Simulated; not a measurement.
# BP (F-43m): V_B-H2, q = −1

One charge state (−1) of a complex in BP (F-43m), run in a cell of 64 host atoms with 1 B taken out and 2 H put in.

Calculated with an electronic-structure code; plane-wave PAW DFT, LDA; relaxation and single points of a defect supercell at fixed charge in a uniform background.

## 1. The starting structure

The cell holds 65 atoms: 31 B, 32 P and 2 H. Cell: a = 8.981 Å, b = 8.981 Å, c = 8.981 Å, α = 90.0°, β = 90.0°, γ = 90.0°. It derives from BP (space group F-43m). Nearest the centre at fractional (0.500, 0.500, 0.500): H64 at 0.52 Å, H65 at 0.52 Å, P53 at 1.94 Å, P8 at 1.94 Å, P31 at 1.94 Å, P46 at 1.94 Å, B19 at 3.18 Å, B27 at 3.18 Å. The cell carries charge −1.

Known beforehand: the electronic dielectric constant, 9.30, and the static one, 9.45, computed on the host (DFPT, PBEsol, on the LDA cell), and a cell off the functional's own equilibrium shifts the ionic part.

The cell's shortest repeat is 9.0 Å.

The run is spin-polarised, with the moment locked to 2 μB.

## 2. Geometry, LDA

Random displacements of about 0.05 Å break the site symmetry at the start, so that the relaxation can reach a distorted minimum if there is one. Forces are taken at the zone centre alone. The cell holds 1 electron more than the neutral one, with a uniform background that keeps it neutral on the whole. The moment is locked at 2 μB to get this spin state; other moments, where tried, are runs of their own.

Input file qm1_M2.relax_smeared/input.yaml:

```yaml
crystal:
  lattice:
    - [8.98063008, 0.0, 0.0]
    - [0.0, 0.0, -8.98063008]
    - [0.0, 8.98063008, 0.0]
  atoms:
    - { symbol: B, position: [0.0, 0.0, 0.0] }
    - { symbol: B, position: [0.0, 0.25, 0.25] }
    - { symbol: B, position: [0.25, 0.0, 0.25] }
    - { symbol: B, position: [0.25, 0.25, 0.0] }
    - { symbol: P, position: [0.125, 0.125, 0.375] }
    - { symbol: P, position: [0.125, 0.375, 0.125] }
    - { symbol: P, position: [0.375, 0.125, 0.125] }
    - { symbol: P, position: [0.375, 0.375, 0.375] }
    - { symbol: B, position: [0.0, 0.0, 0.5] }
    - { symbol: B, position: [0.0, 0.25, 0.75] }
    - { symbol: B, position: [0.25, 0.0, 0.75] }
    - { symbol: B, position: [0.25, 0.25, 0.5] }
    - { symbol: P, position: [0.125, 0.125, 0.875] }
    - { symbol: P, position: [0.125, 0.375, 0.625] }
    - { symbol: P, position: [0.375, 0.125, 0.625] }
    - { symbol: P, position: [0.375, 0.375, 0.875] }
    - { symbol: B, position: [0.0, 0.5, 0.0] }
    - { symbol: B, position: [0.0, 0.75, 0.25] }
    - { symbol: B, position: [0.25, 0.5, 0.25] }
    - { symbol: B, position: [0.25, 0.75, 0.0] }
    - { symbol: P, position: [0.125, 0.625, 0.375] }
    - { symbol: P, position: [0.125, 0.875, 0.125] }
    - { symbol: P, position: [0.375, 0.625, 0.125] }
    - { symbol: P, position: [0.375, 0.875, 0.375] }
    - { symbol: B, position: [0.0, 0.5, 0.5] }
    - { symbol: B, position: [0.0, 0.75, 0.75] }
    - { symbol: B, position: [0.25, 0.5, 0.75] }
    - { symbol: B, position: [0.25, 0.75, 0.5] }
    - { symbol: P, position: [0.125, 0.625, 0.875] }
    - { symbol: P, position: [0.125, 0.875, 0.625] }
    - { symbol: P, position: [0.375, 0.625, 0.625] }
    - { symbol: P, position: [0.375, 0.875, 0.875] }
    - { symbol: B, position: [0.5, 0.0, 0.0] }
    - { symbol: B, position: [0.5, 0.25, 0.25] }
    - { symbol: B, position: [0.75, 0.0, 0.25] }
    - { symbol: B, position: [0.75, 0.25, 0.0] }
    - { symbol: P, position: [0.625, 0.125, 0.375] }
    - { symbol: P, position: [0.625, 0.375, 0.125] }
    - { symbol: P, position: [0.875, 0.125, 0.125] }
    - { symbol: P, position: [0.875, 0.375, 0.375] }
    - { symbol: B, position: [0.5, 0.0, 0.5] }
    - { symbol: B, position: [0.5, 0.25, 0.75] }
    - { symbol: B, position: [0.75, 0.0, 0.75] }
    - { symbol: B, position: [0.75, 0.25, 0.5] }
    - { symbol: P, position: [0.625, 0.125, 0.875] }
    - { symbol: P, position: [0.625, 0.375, 0.625] }
    - { symbol: P, position: [0.875, 0.125, 0.625] }
    - { symbol: P, position: [0.875, 0.375, 0.875] }
    - { symbol: B, position: [0.5, 0.5, 0.0] }
    - { symbol: B, position: [0.5, 0.75, 0.25] }
    - { symbol: B, position: [0.75, 0.5, 0.25] }
    - { symbol: B, position: [0.75, 0.75, 0.0] }
    - { symbol: P, position: [0.625, 0.625, 0.375] }
    - { symbol: P, position: [0.625, 0.875, 0.125] }
    - { symbol: P, position: [0.875, 0.625, 0.125] }
    - { symbol: P, position: [0.875, 0.875, 0.375] }
    - { symbol: B, position: [0.5, 0.75, 0.75] }
    - { symbol: B, position: [0.75, 0.5, 0.75] }
    - { symbol: B, position: [0.75, 0.75, 0.5] }
    - { symbol: P, position: [0.625, 0.625, 0.875] }
    - { symbol: P, position: [0.625, 0.875, 0.625] }
    - { symbol: P, position: [0.875, 0.625, 0.625] }
    - { symbol: P, position: [0.875, 0.875, 0.875] }
    - { symbol: H, position: [0.466325, 0.466325, 0.466325] }
    - { symbol: H, position: [0.466325, 0.533675, 0.533675] }
  host:
    repeats: [2, 2, 2]
    atoms:
      - { symbol: B, position: [0.0, 0.0, 0.0] }
      - { symbol: B, position: [0.0, 0.5, 0.5] }
      # ... 6 more atoms of the perfect host
total_charge: -1
basis:
  ecutwfc: 420
  xc_grid: 2
hamiltonian:
  xc: lda
kpoints:
  mp_grid: { grid: [1, 1, 1] }
magnetization:
  spin_polarized: true
  initial_magnetization: 2
  spin_locking: { lock_magnetization: hard }
scf:
  occupations: { method: fermi_dirac, width: 0.01 }
  max_iter: 60
output:
  forces: true
  charged_corrections:
    epsilon: 9.3
    static_epsilon: 9.45
    defect_position: [0.5, 0.5, 0.5]
relax:
  f_tol: 0.01
  max_steps: 80
  random_displacement: { amplitude: 0.05, seed: 9893 }
checkpoint:
  write: "../qm1_M2.relax_smeared.run"
  compress: false
  write_wavefunctions: true
  write_every: 100000
```

The run is started by

```bash
$ dft run input.yaml --threads 4 --pin off --max-ram 7536MiB --backend cpu --events-out ev --progress --plain --runs-dir out
```

Numbers of over 12 decimals in the logs are rounded to 6 here.

Log:

```text
[... repeated set-up lines and file paths are left out, and long positions are rounded to six places ...]
Engine: dft, aarch64-unknown-linux-gnu
Pseudopotentials: kind: paw
Pseudopotential: B, paw, valence charge 3, recommended cutoff 420 eV (normal), B.paw
Pseudopotential: P, paw, valence charge 5, recommended cutoff 420 eV (normal), P.paw
Pseudopotential: H, paw, valence charge 1, recommended cutoff 420 eV (normal), H.paw
Functional definition: SPW92
  exchange = slater_x
  correlation = pw_c
Crystal: 65 atoms, lattice volume = 724.303 Å³
Basis set: ecut = 420 eV, 14147 PW (Γ), exchange–correlation on 128×128×128 points (8 copies of the dense FFT grid, shifted against one another)
Bands: 194, of which v1, the nominal top of the filled ones, is band 128 counted from 1 (127 counted from 0)
Symmetry: 1 space group operations
k-points: 1
Non-local potential: B, projectors of the file, l = 0: 2, l = 1: 2, l = 2: 1
Non-local potential: P, projectors of the file, l = 0: 2, l = 1: 2, l = 2: 2
Non-local potential: H, projectors of the file, l = 0: 2, l = 1: 1
PAW form: soft (Blöchl's): semilocal exchange-correlation on the pseudo side does not see the compensation charge
PAW frozen core: B, regenerated for the run's functional, and the local potential with it (the file was generated under x = pbe(κ = 0.804, μ = 0.219515), c = pbe(β = 0.066725))
PAW frozen core: P, regenerated for the run's functional, and the local potential with it (the file was generated under x = pbe(κ = 0.804, μ = 0.219515), c = pbe(β = 0.066725))
PAW one-centre angular grid: B, 110 points (default); XC on 64 Gauss nodes
PAW one-centre angular grid: P, 110 points (default); XC on 64 Gauss nodes
PAW one-centre angular grid: H, 110 points (default); XC on 64 Gauss nodes
Initial density: superposition of atomic densities (chi_scale 0.1, normalization cell)
Starting moments: Σ|m| = 2 μB on 65 of 65 sites
Initial wavefunctions: pseudopotential atomic-orbital guess
Functional: x = slater, c = lda
SCF iter   1: F=—  HF=-27937.774773 eV  |F-HF|=—  |Δ(HF+E_count)|=         —  Δρ=4.89e-2 (↑4.85e-2 ↓4.89e-2)  dr2=7.45e1  dr2_m=5.93e-2  M=2.000 μB ∫|m|=2.003 μB  β_m=0.30  ethr=3.10e-3  ⟨swp⟩=7.0  Hψ=1892  notcnv=0  defer=44
preconditioner: auto → Resta (q_TF=auto, 2.294 Å⁻¹)  ε∞=4.9  [insulator: Δε(μ)=0.164 eV  Ē_g=11.172 eV  σ=0.010 eV  W_gap=1.00  n_scr=146 (ndim 8)  ℏωp=22.1 eV  f_vac=0.000  D(μ)=0.06/eV (n_scr^D=0)  ε∞_Penn≈4.9]
spin=Collinear: Resta preconditioning applied to the charge; magnetization (m = ρ↑ − ρ↓) channel mixes plain (no charge-response kernel on spin).
SCF iter   2: F=—  HF=-27922.001171 eV  |F-HF|=—  |Δ(HF+E_count)|=    1.58e1  Δρ=3.21e-2 (↑3.19e-2 ↓3.21e-2)  dr2=3.07e1  dr2_m=2.47e-2  M=2.000 μB ∫|m|=2.005 μB  β_m=0.56  ethr=3.10e-3  ⟨swp⟩=2.0  Hψ=709  notcnv=0  defer=111
SCF iter   3: F=—  HF=-27910.725201 eV  |F-HF|=—  |Δ(HF+E_count)|=    1.13e1  Δρ=5.66e-3 (↑5.65e-3 ↓5.66e-3)  dr2=9.69e-1  dr2_m=8.15e-4  M=2.000 μB ∫|m|=2.028 μB  β_m=0.70  ethr=3.10e-3  ⟨swp⟩=3.0  Hψ=559  notcnv=0  defer=111
SCF iter   4: F=—  HF=-27910.419886 eV  |F-HF|=—  |Δ(HF+E_count)|=   3.05e-1  Δρ=1.16e-3 (↑1.02e-3 ↓1.16e-3)  dr2=4.08e-2  dr2_m=3.77e-4  M=2.000 μB ∫|m|=2.040 μB  β_m=0.76  ethr=3.79e-4  ⟨swp⟩=3.0  Hψ=721  notcnv=0  defer=114
SCF iter   5: F=—  HF=-27910.418878 eV  |F-HF|=—  |Δ(HF+E_count)|=   1.01e-3  Δρ=4.33e-4 (↑3.86e-4 ↓4.33e-4)  dr2=5.70e-3  dr2_m=5.67e-5  M=2.000 μB ∫|m|=2.042 μB  β_m=0.81  ethr=1.59e-5  ⟨swp⟩=3.0  Hψ=497  notcnv=0  defer=114
SCF iter   6: F=—  HF=-27910.419182 eV  |F-HF|=—  |Δ(HF+E_count)|=   3.04e-4  Δρ=8.49e-5 (↑7.58e-5 ↓8.49e-5)  dr2=2.00e-4  dr2_m=2.36e-6  M=2.000 μB ∫|m|=2.042 μB  β_m=0.84  ethr=2.23e-6  ⟨swp⟩=2.5  Hψ=451  notcnv=0  defer=114
SCF iter   7: F=—  HF=-27910.419840 eV  |F-HF|=—  |Δ(HF+E_count)|=   6.59e-4  Δρ=2.10e-5 (↑1.80e-5 ↓2.10e-5)  dr2=2.34e-5  dr2_m=1.78e-7  M=2.000 μB ∫|m|=2.042 μB  β_m=0.80  ethr=7.80e-8  ⟨swp⟩=2.0  Hψ=462  notcnv=0  defer=114
SCF iter   8: F=-27910.419838 eV  HF=-27910.419838 eV  |F-HF|=3.19e-7  |Δ(HF+E_count)|=   2.25e-6  Δρ=4.34e-6 (↑4.34e-6 ↓4.33e-6)  dr2=6.94e-7  dr2_m=2.80e-9  M=2.000 μB ∫|m|=2.042 μB  ethr=9.77e-10  ⟨swp⟩=3.0  Hψ=1112  notcnv=0
SCF 1 converged in 8 iterations: F = -27910.419838 eV  dr2 = 6.94e-7
  greatest PAW one-centre occupation: 0.783 electrons in one spin orbital (limit 2), on the P atom at site 52 (counted from 0), in its partial waves of l = 0
relax step   1: F+E_penalty+E_count = -27910.41983754 eV  Δ(F+E_penalty+E_count) = +0.000e0 eV  max|allowed force component| = 2.896e0 eV/Å  Δτ_max = 0.0000 Å  (8 SCF iters, dr2 threshold 2.50e-6 eV, accepted)
[... the SCF cycles and remarks between the steps are left out from here to the last step ...]
relax step   2: F+E_penalty+E_count = -27912.75344517 eV  Δ(F+E_penalty+E_count) = -2.334e0 eV  max|allowed force component| = 1.230e0 eV/Å  Δτ_max = 0.1932 Å  (6 SCF iters, dr2 threshold 1.00e-4 eV, accepted)
relax step   3: F+E_penalty+E_count = -27913.27612235 eV  Δ(F+E_penalty+E_count) = -5.227e-1 eV  max|allowed force component| = 8.621e-1 eV/Å  Δτ_max = 0.1174 Å  (5 SCF iters, dr2 threshold 9.46e-5 eV, accepted)
relax step   4: F+E_penalty+E_count = -27913.44484892 eV  Δ(F+E_penalty+E_count) = -1.687e-1 eV  max|allowed force component| = 2.356e-1 eV/Å  Δτ_max = 0.1882 Å  (5 SCF iters, dr2 threshold 1.00e-4 eV, accepted)
relax step   5: F+E_penalty+E_count = -27913.45780839 eV  Δ(F+E_penalty+E_count) = -1.296e-2 eV  max|allowed force component| = 8.700e-2 eV/Å  Δτ_max = 0.0386 Å  (5 SCF iters, dr2 threshold 4.15e-6 eV, accepted)
relax step   6: F+E_penalty+E_count = -27913.45966423 eV  Δ(F+E_penalty+E_count) = -1.856e-3 eV  max|allowed force component| = 2.022e-2 eV/Å  Δτ_max = 0.0209 Å  (5 SCF iters, dr2 threshold 5.65e-7 eV, accepted)
relax step   7: F+E_penalty+E_count = -27913.45954064 eV  Δ(F+E_penalty+E_count) = +1.236e-4 eV  max|allowed force component| = 3.758e-2 eV/Å  Δτ_max = 0.0077 Å  (6 SCF iters, rejected (line search))
relax step   8: F+E_penalty+E_count = -27913.45966426 eV  Δ(F+E_penalty+E_count) = -3.617e-8 eV  max|allowed force component| = 2.023e-2 eV/Å  Δτ_max = 0.0000 Å  (6 SCF iters, accepted)
relax step   9: F+E_penalty+E_count = -27913.45954061 eV  Δ(F+E_penalty+E_count) = +1.237e-4 eV  max|allowed force component| = 3.744e-2 eV/Å  Δτ_max = 0.0077 Å  (6 SCF iters, rejected (line search))
SCF iter   1: F=—  HF=-27913.459417 eV  |F-HF|=—  |Δ(HF+E_count)|=         —  Δρ=1.30e-4 (↑1.22e-4 ↓1.30e-4)  dr2=3.36e-4  dr2_m=1.45e-6  M=2.000 μB ∫|m|=2.038 μB  β_m=0.30  ethr=1.21e-6  ⟨swp⟩=5.0  Hψ=928  notcnv=0  defer=114
SCF iter   2: F=—  HF=-27913.459355 eV  |F-HF|=—  |Δ(HF+E_count)|=   6.20e-5  Δρ=9.09e-5 (↑8.60e-5 ↓9.09e-5)  dr2=1.54e-4  dr2_m=6.74e-7  M=2.000 μB ∫|m|=2.038 μB  β_m=0.62  ethr=1.31e-7  ⟨swp⟩=1.5  Hψ=449  notcnv=0  defer=114
SCF iter   3: F=—  HF=-27913.459272 eV  |F-HF|=—  |Δ(HF+E_count)|=   8.31e-5  Δρ=9.04e-6 (↑8.24e-6 ↓9.04e-6)  dr2=1.53e-6  dr2_m=1.41e-8  M=2.000 μB ∫|m|=2.038 μB  β_m=0.68  ethr=6.02e-8  ⟨swp⟩=2.0  Hψ=454  notcnv=0  defer=114
SCF iter   4: F=—  HF=-27913.459972 eV  |F-HF|=—  |Δ(HF+E_count)|=   7.00e-4  Δρ=2.39e-6 (↑2.07e-6 ↓2.39e-6)  dr2=1.43e-7  dr2_m=2.16e-9  M=2.000 μB ∫|m|=2.038 μB  β_m=0.73  ethr=5.99e-10  ⟨swp⟩=2.0  Hψ=518  notcnv=0  defer=114
SCF iter   5: F=-27913.459972 eV  HF=-27913.459972 eV  |F-HF|=5.40e-9  |Δ(HF+E_count)|=   1.04e-8  Δρ=6.40e-7 (↑6.15e-7 ↓6.40e-7)  dr2=1.28e-8  dr2_m=9.65e-11  M=2.000 μB ∫|m|=2.038 μB  ethr=3.91e-11  ⟨swp⟩=4.0  Hψ=918  notcnv=0
SCF 10 converged in 5 iterations: F = -27913.459972 eV  dr2 = 1.28e-8
relax step  10: F+E_penalty+E_count = -27913.45997197 eV  Δ(F+E_penalty+E_count) = -3.077e-4 eV  max|allowed force component| = 4.132e-3 eV/Å  Δτ_max = 0.0038 Å  (5 SCF iters, accepted)
NSCF: frozen V_eff on 1 k-points
the band table was solved once a step of the walk had ended and its energy, with any forces and stress, was formed, with the checks that follow a solve (2102 applications of the Hamiltonian). They found nothing against the state; [...]
SCF converged after 5 iterations
Magnetization: 2.0000 μB (129.0000 up, 127.0000 down)
Absolute magnetization: 2.0408 μB (∫|ρ↑−ρ↓|, with the PAW one-centre terms)
Spin contamination: 0.0015 ħ² per cell (⟨S²⟩ above its minimum at these occupations)
Per-site moments (μB) at R_I (Å): [(0.018575, 0.803737), (0.00434635, 0.800644), (0.00512657, 0.799771), [... 62 left out ...]
Free energy (F): -27913.459972 eV
Harris-Foulkes:  -27913.459972 eV  (|F-HF|=5.40e-9)
Internal energy: -27913.459968 eV  (E = F + TS)
E sigma→0 (E₀):  -27913.459970 eV
Entropy (-TS):   -0.000004 eV (-0.000 meV/atom)
Fermi energy:    10.336059 (↑ 10.564502, ↓ 9.963756) eV
--- Per-component energies (eV) ---
  E_band       = 739.065999
  E_kinetic    = 3985.436288
  E_local      = -2254.226259  (includes V_loc(G=0)·N_el)
  E_nonlocal   = 1500.919437
  E_hartree    = 560.714000
  E_xc         = -3040.442116
  E_vxc        = -3245.879111  (∫ρ·V_xc dr)
  E_paw        = -19539.016157  (= ΣΔE_a)
  E_vpaw       = -368.610051  (= ΣTr[D̂ρ^β])
  E_aug_tail   = -0.002422  (compensation charges beyond the density's cutoff)
  E_ewald      = -9132.018850
  E_core_change = 5.176111  (= ΣΔE_core)
  E_smearing   = -0.000004  (= −TS)
  E_closure    = -0.000000  (closes the sum)
  E_deformation_potential = -16.663039  (in the stress; not in F)
  Σ components = -27913.459972   (vs F -27913.459972, Δ=0.00e0)
--- Forces (eV/Å), atoms counted from 1 ---
  atom   1  B      0.00070581    -0.00023401    -0.00019884
  atom   2  B     -0.00102994     0.00038330    -0.00023630
  [... 5 atoms left out ...]
  atom   8  P      0.00313890     0.00099123    -0.00173766
  [... 10 atoms left out ...]
  atom  19  B     -0.00002044     0.00103717    -0.00007484
  [... 7 atoms left out ...]
  atom  27  B      0.00039252    -0.00089019     0.00004951
  [... 3 atoms left out ...]
  atom  31  P      0.00336652    -0.00188077     0.00155470
  [... 10 atoms left out ...]
  atom  42  B     -0.00136438     0.00047066     0.00049890
  [... 1 atom left out ...]
  atom  44  B     -0.00052708    -0.00036874    -0.00020161
  [... 1 atom left out ...]
  atom  46  P      0.00135733     0.00120787     0.00141778
  [... 6 atoms left out ...]
  atom  53  P      0.00142212    -0.00080609    -0.00111461
  [... 10 atoms left out ...]
  atom  64  H     -0.00079881     0.00099383    -0.00364032
  atom  65  H     -0.00174277    -0.00349382     0.00239418
  max |Σ_I F_I| component: 3.59e-5 eV/Å
--- Charged-cell corrections in eV (Makov–Payne, q = -1.000 e, ε = 9.450) ---
  F (periodic)     = -27913.459972  (uncorrected; the corrections below are reported, never added to it)
  E_corr1          = +0.240707  (monopole, q²α_M/2εL)
  F Makov-Payne    = -27913.219265  (F + E_corr1; no measured alignment; for a localised charge, not one spread in a band: unchecked)
  no potential alignment in this run, which stands beside a crystal: run the host's input off dft write-host-input, and read the two finished runs by dft place-levels (neither reads a slab, a wire or a sheet, whose cell leaves a vacuum)
--- Band table (eV) ---
  k-point 0 ↑: bands = ["-6.3066", "-4.9006", "-4.8428", "-4.8024", [... 186 left out ...] "16.0421", "16.1066", "16.1144", "16.1284"]
  k-point 0 ↓: bands = ["-6.2728", "-4.8673", "-4.8074", "-4.7760", [... 186 left out ...] "16.0814", "16.1388", "16.1452", "16.1596"]
--- Relaxed structure (10 steps of the walk, 8 accepted, 0 SCFs on fresh bases) ---
  F+E_penalty+E_count = -27913.45997197 eV   max|allowed force component| = 4.132e-3 eV/Å
  atoms:
    - { symbol: B, position: [-0.000238, -0.000674, 3.838592184216521e-5] }
    - { symbol: B, position: [-5.82534336681815e-5, 0.249052, 0.249756] }
    [... 5 atoms left out ...]
    - { symbol: P, position: [0.362935, 0.359801, 0.360707] }
    [... 10 atoms left out ...]
    - { symbol: B, position: [0.247252, 0.499784, 0.247311] }
    [... 7 atoms left out ...]
    - { symbol: B, position: [0.247217, 0.498864, 0.752784] }
    [... 3 atoms left out ...]
    - { symbol: P, position: [0.362948, 0.638819, 0.639423] }
    [... 10 atoms left out ...]
    - { symbol: B, position: [0.499942, 0.250318, 0.749032] }
    [... 1 atom left out ...]
    - { symbol: B, position: [0.751523, 0.248251, 0.500290] }
    [... 1 atom left out ...]
    - { symbol: P, position: [0.633915, 0.369834, 0.629554] }
    [... 6 atoms left out ...]
    - { symbol: P, position: [0.633870, 0.628800, 0.370519] }
    [... 10 atoms left out ...]
    - { symbol: H, position: [0.466859, 0.442550, 0.444540] }
    - { symbol: H, position: [0.466967, 0.555899, 0.555862] }
```

Wall time 50 s (4 threads of Arm Neoverse V1, shared host); peak memory 1.1 GiB.

Step by step:

```
step  energy less that of the first step (eV)  largest force component (eV/Å)
   1                                   0.0000                          2.8960
   2                                  -2.3336                          1.2302
   3                                  -2.8563                          0.8621
   4                                  -3.0250                          0.2356
   5                                  -3.0380                          0.0870
   6                                  -3.0398                          0.0202
   7                                  -3.0397                          0.0376
   8                                  -3.0398                          0.0202
   9                                  -3.0397                          0.0374
  10                                  -3.0401                          0.0041
```

Relaxation steps 7, 9 were tried and not accepted.

The atoms that moved most (Å, from the sites as typed, ahead of the random displacement, the mean shift of all atoms taken out):

```
atom      dx      dy      dz  length
 H65   0.007   0.199  -0.206   0.286
 H64   0.006  -0.196   0.207   0.285
 P31  -0.107   0.129  -0.130   0.212
  P8  -0.107  -0.129   0.130   0.212
 P46   0.081   0.041   0.040   0.099
 P53   0.081  -0.041  -0.040   0.099
 B57  -0.003   0.041  -0.042   0.059
 B34  -0.003  -0.041   0.041   0.059
```

The largest force component ends at 0.0041 eV/Å, within the tolerance of 0.01 eV/Å. The energy fell by 3.04 eV, counted from the randomly displaced start.

The atoms nearest to the centre after the run:

```
atom  distance (Å)
 H65         0.769
 H64         0.776
 P53         2.034
 P46         2.041
 P31         2.153
  P8         2.160
 B50         3.158
 B42         3.167
 B59         3.187
 B51         3.192
 B58         3.192
 B44         3.196
 B28         3.207
 B19         3.210
 B27         3.211
 B12         3.217
```

Neighbours of the added atoms: H64: P8 1.41, H65 1.43, P46 2.33 Å; H65: P31 1.41, H64 1.43, P53 2.33 Å.

(Part 1 of 2 ends here.)

[Logs are printed without paths, hosts, clocks, repeated set-up lines and the standing remarks that a program may print on its own settings, such as how far it seeks lower states.]

[Hosts, paths, dates, database ids (printed as entryN), source tags and the programs' standing remarks are cut or masked in the printed files.]

[A defect's name tells the site on which it was built; relaxed atoms can leave that site.]

[For some hosts the program warned that the k-mesh of the response run may be too coarse for force constants and the static dielectric constant; such warnings are not shown here.]
